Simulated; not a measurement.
# FeI2: which magnetic order is lowest

Does FeI2 prefer parallel or opposed moments?

Main program and level: unnamed code; PBEsol; plane-wave spin-polarised DFT, collinear, default PAW files, self-consistent single point.

The database entry behind the starting cell has ideal inner coordinates that were not refined, so it need not match the best structure at ambient conditions.

## 1. Starting point

It takes space group P-3m1 (No. 164, trigonal). The conventional cell has a = 4.040 Å, b = 4.040 Å, c = 6.750 Å, α = 90.00°, β = 90.00°, γ = 120.00°. Nearest to Fe lie 6 I at 2.88 Å. Nearest to I lie 3 Fe at 2.88 Å. Farther neighbours and most contacts between anions are not listed.

As a file:

```cif
data_structure
_symmetry_space_group_name_H-M 'P-3m1'
_symmetry_Int_Tables_number 164
_cell_length_a 4.0400
_cell_length_b 4.0400
_cell_length_c 6.7500
_cell_angle_alpha 90.000
_cell_angle_beta 90.000
_cell_angle_gamma 120.000
_cell_volume 95.41
loop_
_atom_site_label
_atom_site_type_symbol
_atom_site_symmetry_multiplicity
_atom_site_Wyckoff_symbol
_atom_site_fract_x
_atom_site_fract_y
_atom_site_fract_z
_atom_site_occupancy
Fe1 Fe 1 a 0.00000 0.00000 0.00000 1
I1 I 2 d 0.33333 0.66667 0.25000 1
```

## 2. Start 1: ferro +

The first start has every moment pointing the same way.

input.yaml

```yaml
crystal:
  lattice:
    - [4.04, 0.0, 0.0]
    - [-2.02, 3.4987426313, 0.0]
    - [0.0, 0.0, 6.75]
  atoms:
    - { symbol: Fe, position: [0.0, 0.0, 0.0], spin: 4.0 }
    - { symbol: I, position: [0.3333333333, 0.6666666667, 0.25] }
    - { symbol: I, position: [0.6666666667, 0.3333333333, 0.75] }
magnetization:
  spin_polarized: true
kpoints:
  mp_grid: { grid: [6, 6, 4] }
hamiltonian:
  xc: pbesol
scf:
  occupations: { method: fermi_dirac, width: 0.1 }
  lower_state_search: "off"
checkpoint:
  write: ground.run
  compress: false
  write_wavefunctions: false
  write_every: 100000
```

Started as:

```bash
$ dft run input.yaml --threads 4 --pin off --max-ram 8192MiB --backend cpu --events-out ev --progress --plain --runs-dir out
```

Numbers of over 12 decimals in the logs are rounded to 6 here.

What it wrote:

```text
Engine: dft, aarch64-unknown-linux-gnu
Pseudopotentials: kind: paw
Pseudopotential: Fe, paw, valence charge 16, recommended cutoff 420 eV (normal), Fe.paw
Pseudopotential: I, paw, valence charge 17, recommended cutoff 420 eV (normal), I.paw
Functional definition: PBEsol
  exchange = pbesol_x
  correlation = pbesol_c
Crystal: 3 atoms, lattice volume = 95.411 Å³
Basis set: ecut = 420 eV, 1883 PW (Γ)
Bands: 33, of which v1, the nominal top of the filled ones, is band 25 counted from 1 (24 counted from 0)
Symmetry: 12 space group operations
Space group: P-3m1 (ITA 164), of the structure as read, at distance tolerance 4.6e-5 Å
Magnetic group: BNS 164.85 (UNI 1315), of the structure as read, at distance tolerance 4.6e-5 Å
k-points: 24 of 144
Non-local potential: Fe, projectors of the file, l = 0: 3, l = 1: 2, l = 2: 3, l = 3: 1
Non-local potential: I, projectors of the file, l = 0: 2, l = 1: 2, l = 2: 2, l = 3: 2
PAW form: soft (Blöchl's): semilocal exchange-correlation on the pseudo side does not see the compensation charge
PAW frozen core: Fe, regenerated for the run's functional, and the local potential with it (the file was generated under x = pbe(κ = 0.804, μ = 0.219515), c = pbe(β = 0.066725))
PAW frozen core: I, regenerated for the run's functional, and the local potential with it (the file was generated under x = pbe(κ = 0.804, μ = 0.219515), c = pbe(β = 0.066725))
PAW one-centre angular grid: Fe, 590 points (default); XC on 64 Gauss nodes
PAW one-centre angular grid: I, 590 points (default); XC on 64 Gauss nodes
Initial density: superposition of atomic densities (chi_scale 0.1, normalization cell, long waves kept (reshape's long-wave potential 0.11 eV rms))
Starting moments: Σ|m| = 4 μB on 1 of 3 sites
Initial wavefunctions: pseudopotential atomic-orbital guess
Functional: x = pbesol(κ = 0.804, μ = 0.123457), c = pbesol(β = 0.046)
SCF iter   1: F=—  HF=-19320.615611 eV  |F-HF|=—  |Δ(HF+E_count)|=         —  Δρ=2.64e-1 (↑3.40e-2 ↓2.64e-1)  dr2=1.14e2  dr2_m=1.35e1  M=0.686 μB ∫|m|=0.771 μB  β_m=0.30  ethr=3.10e-3  ⟨swp⟩=7.4  Hψ=7129  notcnv=0
preconditioner: auto → Kerker (q_TF=auto, 2.450 Å⁻¹)  [metal: Δε(μ)=0.023 eV  Ē_g=9.749 eV  σ=0.100 eV  W_gap=0.06  n_scr=22 (ndim 8)  ℏωp=17.8 eV  f_vac=0.065  D(μ)=2.91/eV (n_scr^D=22)]
spin=Collinear: Kerker preconditioning applied to the charge; magnetization (m = ρ↑ − ρ↓) channel mixes plain (no charge-response kernel on spin).
SCF iter   2: F=—  HF=-19317.016863 eV  |F-HF|=—  |Δ(HF+E_count)|=    3.60e0  Δρ=9.08e-2 (↑9.08e-2 ↓7.22e-2)  dr2=1.69e1  dr2_m=1.12e-1  M=4.088 μB ∫|m|=4.128 μB  β_m=0.30  ethr=3.10e-3  ⟨swp⟩=4.2  Hψ=4158  notcnv=0  defer=66
SCF iter   3: F=—  HF=-19313.917629 eV  |F-HF|=—  |Δ(HF+E_count)|=    3.10e0  Δρ=3.44e-2 (↑3.44e-2 ↓2.81e-2)  dr2=2.39e0  dr2_m=2.02e-2  M=4.000 μB ∫|m|=4.015 μB  β_m=0.30  ethr=3.10e-3  ⟨swp⟩=3.9  Hψ=3910  notcnv=0  defer=12
SCF iter   4: F=—  HF=-19313.650213 eV  |F-HF|=—  |Δ(HF+E_count)|=   2.67e-1  Δρ=3.07e-2 (↑6.32e-3 ↓3.07e-2)  dr2=1.92e0  dr2_m=1.69e-1  M=3.774 μB ∫|m|=3.780 μB  β_m=0.30  ethr=3.10e-3  ⟨swp⟩=3.1  Hψ=3601  notcnv=0  defer=52
SCF iter   5: F=—  HF=-19313.475148 eV  |F-HF|=—  |Δ(HF+E_count)|=   1.75e-1  Δρ=5.14e-3 (↑5.14e-3 ↓4.32e-3)  dr2=6.52e-2  dr2_m=1.06e-2  M=3.999 μB ∫|m|=4.008 μB  β_m=0.30  ethr=3.10e-3  ⟨swp⟩=2.7  Hψ=2260  notcnv=0  defer=62
Mixer restart at iter 5: flushing history
spin-set hold released at iteration 5 (the charge has settled, or the pull on large starting moments outlasts its swing): the magnetisation degrees of freedom join the quasi-Newton model from the next iteration; the mixer history was flushed
SCF iter   6: F=—  HF=-19313.469646 eV  |F-HF|=—  |Δ(HF+E_count)|=   5.50e-3  Δρ=4.09e-3 (↑4.09e-3 ↓3.01e-3)  dr2=4.88e-2  dr2_m=6.73e-3  M=3.999 μB ∫|m|=4.009 μB  β_m=0.61  ethr=1.30e-4  ⟨swp⟩=2.0  Hψ=2012  notcnv=0  defer=62
SCF iter   7: F=—  HF=-19313.473759 eV  |F-HF|=—  |Δ(HF+E_count)|=   4.11e-3  Δρ=5.27e-3 (↑1.77e-3 ↓5.27e-3)  dr2=6.67e-2  dr2_m=3.94e-3  M=3.994 μB ∫|m|=4.005 μB  β_m=0.54  ethr=9.76e-5  ⟨swp⟩=2.1  Hψ=2092  notcnv=0  defer=62
SCF iter   8: F=—  HF=-19313.469352 eV  |F-HF|=—  |Δ(HF+E_count)|=   4.41e-3  Δρ=1.79e-3 (↑6.70e-4 ↓1.79e-3)  dr2=2.00e-2  dr2_m=5.92e-4  M=3.996 μB ∫|m|=4.010 μB  β_m=0.77  ethr=9.76e-5  ⟨swp⟩=2.0  Hψ=2161  notcnv=0  defer=62
SCF iter   9: F=—  HF=-19313.468125 eV  |F-HF|=—  |Δ(HF+E_count)|=   1.23e-3  Δρ=8.23e-4 (↑4.21e-4 ↓8.23e-4)  dr2=3.34e-3  dr2_m=1.66e-4  M=3.997 μB ∫|m|=4.012 μB  β_m=0.89  ethr=4.00e-5  ⟨swp⟩=1.1  Hψ=1753  notcnv=0  defer=60
SCF iter  10: F=—  HF=-19313.468483 eV  |F-HF|=—  |Δ(HF+E_count)|=   3.58e-4  Δρ=5.61e-4 (↑1.80e-4 ↓5.61e-4)  dr2=4.29e-4  dr2_m=5.52e-5  M=3.998 μB ∫|m|=4.012 μB  β_m=0.89  ethr=6.67e-6  ⟨swp⟩=2.0  Hψ=1943  notcnv=0  defer=60
SCF iter  11: F=—  HF=-19313.468518 eV  |F-HF|=—  |Δ(HF+E_count)|=   3.46e-5  Δρ=7.23e-5 (↑7.17e-5 ↓7.23e-5)  dr2=1.89e-5  dr2_m=1.05e-6  M=3.998 μB ∫|m|=4.012 μB  β_m=0.94  ethr=8.58e-7  ⟨swp⟩=2.5  Hψ=2891  notcnv=0  defer=60
SCF iter  12: F=—  HF=-19313.468529 eV  |F-HF|=—  |Δ(HF+E_count)|=   1.13e-5  Δρ=3.83e-5 (↑2.38e-5 ↓3.83e-5)  dr2=4.78e-6  dr2_m=2.45e-7  M=3.998 μB ∫|m|=4.012 μB  β_m=0.97  ethr=3.78e-8  ⟨swp⟩=2.0  Hψ=1969  notcnv=0  defer=60
SCF iter  13: F=—  HF=-19313.468534 eV  |F-HF|=—  |Δ(HF+E_count)|=   4.91e-6  Δρ=2.07e-5 (↑1.63e-5 ↓2.07e-5)  dr2=1.63e-6  dr2_m=1.20e-8  M=3.998 μB ∫|m|=4.012 μB  β_m=0.99  ethr=9.55e-9  ⟨swp⟩=2.3  Hψ=2325  notcnv=0  defer=60
SCF iter  14: F=-19313.468535 eV  HF=-19313.468535 eV  |F-HF|=1.47e-8  |Δ(HF+E_count)|=   6.31e-7  Δρ=3.75e-6 (↑3.64e-6 ↓3.75e-6)  dr2=5.89e-8  dr2_m=1.69e-9  M=3.998 μB ∫|m|=4.012 μB  ethr=2.00e-10  ⟨swp⟩=1.9  Hψ=4143  notcnv=0
SCF 1 converged in 14 iterations: F = -19313.468535 eV  dr2 = 5.89e-8
  greatest PAW one-centre occupation: 1.004 electrons in one spin orbital (limit 2), on the Fe atom at site 0 (counted from 0), in its partial waves of l = 1
SCF converged after 14 iterations
Magnetization: 3.9976 μB (26.9988 up, 23.0012 down)
Absolute magnetization: 4.0126 μB (∫|ρ↑−ρ↓|, with the PAW one-centre terms)
Spin contamination: 0.0198 ħ² per cell (⟨S²⟩ above its minimum at these occupations)
Per-site moments (μB) at R_I (Å): [(3.465420, 1.187555), (0.159156, 1.187555), (0.159156, 1.187555)]
Free energy (F): -19313.468535 eV
Harris-Foulkes:  -19313.468535 eV  (|F-HF|=1.47e-8)
Internal energy: -19313.352086 eV  (E = F + TS)
E sigma→0 (E₀):  -19313.410310 eV
Entropy (-TS):   -0.116449 eV (-38.816 meV/atom)
Fermi energy:    7.545511 eV
--- Per-component energies (eV) ---
  E_band       = -1120.982883
  E_kinetic    = 717.339747
  E_local      = -7345.110587  (includes V_loc(G=0)·N_el)
  E_nonlocal   = 54.286158
  E_hartree    = 3496.382876
  E_xc         = -365.727560
  E_vxc        = -400.690609  (∫ρ·V_xc dr)
  E_paw        = -10813.525154  (= ΣΔE_a)
  E_vpaw       = -1139.572997  (= ΣTr[D̂ρ^β])
  E_aug_tail   = 0.000885  (compensation charges beyond the density's cutoff)
  E_ewald      = -5058.001936
  E_core_change = 1.003486  (= ΣΔE_core)
  E_smearing   = -0.116449  (= −TS)
  E_closure    = -0.000000  (closes the sum)
  Σ components = -19313.468535   (vs F -19313.468535, Δ=0.00e0)
```

The job ended after 3.2 s (4 threads of Arm Neoverse V2, shared host; peak memory 0.44 GiB).

In the SCF lines HF is the Harris–Foulkes energy and dr2 the Hartree energy of the density residual, in eV; the loop may stop once dr2 is under the threshold and the program's other checks hold. Hψ counts applications of the Hamiltonian.

Site moment by atom:

```
atom  site moment (μB)
 Fe1              3.47
  I2              0.16
  I3              0.16
```

The run ends ferromagnetic, with moments up to 3.47 μB.

## 3. Order 2, typed as antiferro q=(0,1/2,0) +−

Wavevectors q are in fractions of the reciprocal vectors of the first cell as typed.

Now an order with opposed moments, at the same cutoff and smearing.

The cell is doubled to 6 atoms to hold this order.

input.yaml, the sections that differ from step 2:

```yaml
crystal:
  lattice:
    - [4.04, 0.0, 0.0]
    - [-4.04, 6.9974852626, 0.0]
    - [0.0, 0.0, 6.75]
  atoms:
    - { symbol: Fe, position: [0.0, 0.0, 0.0], spin: 4.0 }
    - { symbol: Fe, position: [0.0, 0.5, 0.0], spin: -4.0 }
    - { symbol: I, position: [0.3333333333, 0.3333333334, 0.25] }
    - { symbol: I, position: [0.3333333333, 0.8333333333, 0.25] }
    - { symbol: I, position: [0.6666666667, 0.1666666666, 0.75] }
    - { symbol: I, position: [0.6666666667, 0.6666666666, 0.75] }
kpoints:
  mp_grid: { grid: [6, 3, 4] }
# magnetization, hamiltonian, scf, checkpoint: as in step 2
```

What it wrote:

```text
[...]
Crystal: 6 atoms, lattice volume = 190.821 Å³
Basis set: ecut = 420 eV, 3761 PW (Γ)
Bands: 65, of which v1, the nominal top of the filled ones, is band 50 counted from 1 (49 counted from 0)
Symmetry: 4 space group operations
[...]
k-points: 28 of 72
[...]
Starting moments: Σ|m| = 8 μB on 2 of 6 sites
Starting magnetic order: antiferromagnet; a translation exchanges its spin sublattices: spin-degenerate at every k-point
[...]
WARN: the translation (0, 0.5, 0) carries every atom to within crystal.symmetry.tolerance of an atom of its element with the starting moment reversed, but both spin channels are solved: site 2 translated lies 7.07e-11 (fractional; 3.50e-10 Å) from site 3 (counted from 0 in this solve's list of atoms, which can differ from the deck's where the deck declares a space group, asks for a supercell or sets defects), and one [...]
SCF iter   1: F=—  HF=-38641.213950 eV  |F-HF|=—  |Δ(HF+E_count)|=         —  Δρ=1.88e-1 (↑1.88e-1 ↓1.88e-1)  dr2=2.27e2  dr2_m=2.70e1  M=0.000 μB ∫|m|=1.473 μB  β_m=0.30  ethr=3.10e-3  ⟨swp⟩=6.8  Hψ=14473  notcnv=0  defer=143
[...]
SCF iter  26: F=-38626.890085 eV  HF=-38626.890085 eV  |F-HF|=3.42e-9  |Δ(HF+E_count)|=   2.39e-9  Δρ=1.01e-6 (↑5.16e-7 ↓1.01e-6)  dr2=3.97e-9  dr2_m=4.83e-10  M=0.000 μB ∫|m|=7.353 μB  ethr=1.00e-10  ⟨swp⟩=1.0  Hψ=7262  notcnv=0
SCF 1 converged in 26 iterations: F = -38626.890085 eV  dr2 = 3.97e-9
[...]
SCF converged after 26 iterations
Magnetization: 0.0000 μB (50.0000 up, 50.0000 down)
Absolute magnetization: 7.3520 μB (∫|ρ↑−ρ↓|, with the PAW one-centre terms)
[...]
Per-site moments (μB) at R_I (Å): [(3.415077, 1.187555), (-3.415054, 1.187555), (-0.037595, 1.187555), (0.037595, 1.187555), (0.037595, 1.187555), (-0.037595, 1.187555)]
Free energy (F): -38626.890085 eV
[...]
Internal energy: -38626.610882 eV  (E = F + TS)
E sigma→0 (E₀):  -38626.750483 eV
Entropy (-TS):   -0.279203 eV (-46.534 meV/atom)
Fermi energy:    7.624562 eV
[...]
```

The job ended after 19 s (4 threads; peak memory 0.89 GiB; 75 s of CPU time).

Site moment by atom:

```
atom  site moment (μB)
 Fe1              3.42
 Fe2             -3.42
  I3             -0.04
  I4              0.04
  I5              0.04
  I6             -0.04
```

The run ends antiferromagnetic, with moments up to 3.42 μB, 7.83 meV an atom above the first run in free energy.

## 4. Ranking

Lowest of the starts tried; no proof of the ground state. Ranking, by row:

```csv
typed order,final state,order kept,energy over the lowest (meV an atom),energy (meV a magnetic atom),largest moment (μB),net moment (μB a cell),atoms
ferro +,ferromagnetic,yes,0,0,3.465,3.998,3
"antiferro q=(0,1/2,0) +-",antiferromagnetic,yes,7.831,23.49,3.415,0,6
```

## 5. Results

| Quantity | Value |
| --- | --- |
| lowest state found | ferromagnetic (typed ferro +) |
| largest site moment in that state | 3.47 μB |
| net moment a cell in that state | 4 μB |
| next state | antiferromagnetic, 23.5 meV a magnetic atom higher |

Of the runs that finished, the ferromagnetic state from the start «ferro +» lies lowest, with moments up to 3.47 μB, 23 meV a magnetic atom below the next, an antiferromagnetic state. The moments on Fe change by no more than 2 % between the orders, so they keep their size. These are free energies at a smearing of 0.1 eV; extrapolated to zero width the step to the next state is 35.1 meV a magnetic atom.

**Limits.** Only free energies at a smearing of 0.1 eV are compared; with states at the Fermi level the differences shift at zero width. Only 2 distinct end states were reached, which is no proof of the ground state: further patterns and wavevectors are not in the ranking. The cell is a database entry; whether it is the phase that this substance takes at low temperature was not checked, so the results belong to this structure alone. The program's own search for lower states was off in the run that this rests on. This state has no gap, for one spin at least. Whether the real crystal is a metal was not checked: correlation or a distortion that this level or cell lacks can open a gap in such compounds.

[Logs and program files are shortened in this print: banners, set-up blocks, solver, clock and traceback lines can be left out without a mark of their own.]

[Logs are printed without paths, hosts, clocks, repeated set-up lines and the standing remarks that a program may print on its own settings, such as how far it seeks lower states.]

[Hosts, paths, dates, database ids (printed as entryN), source tags and the programs' standing remarks are cut or masked in the printed files.]

[Where a cell is said to come from a database of computed structures, the database is the Materials Project.]
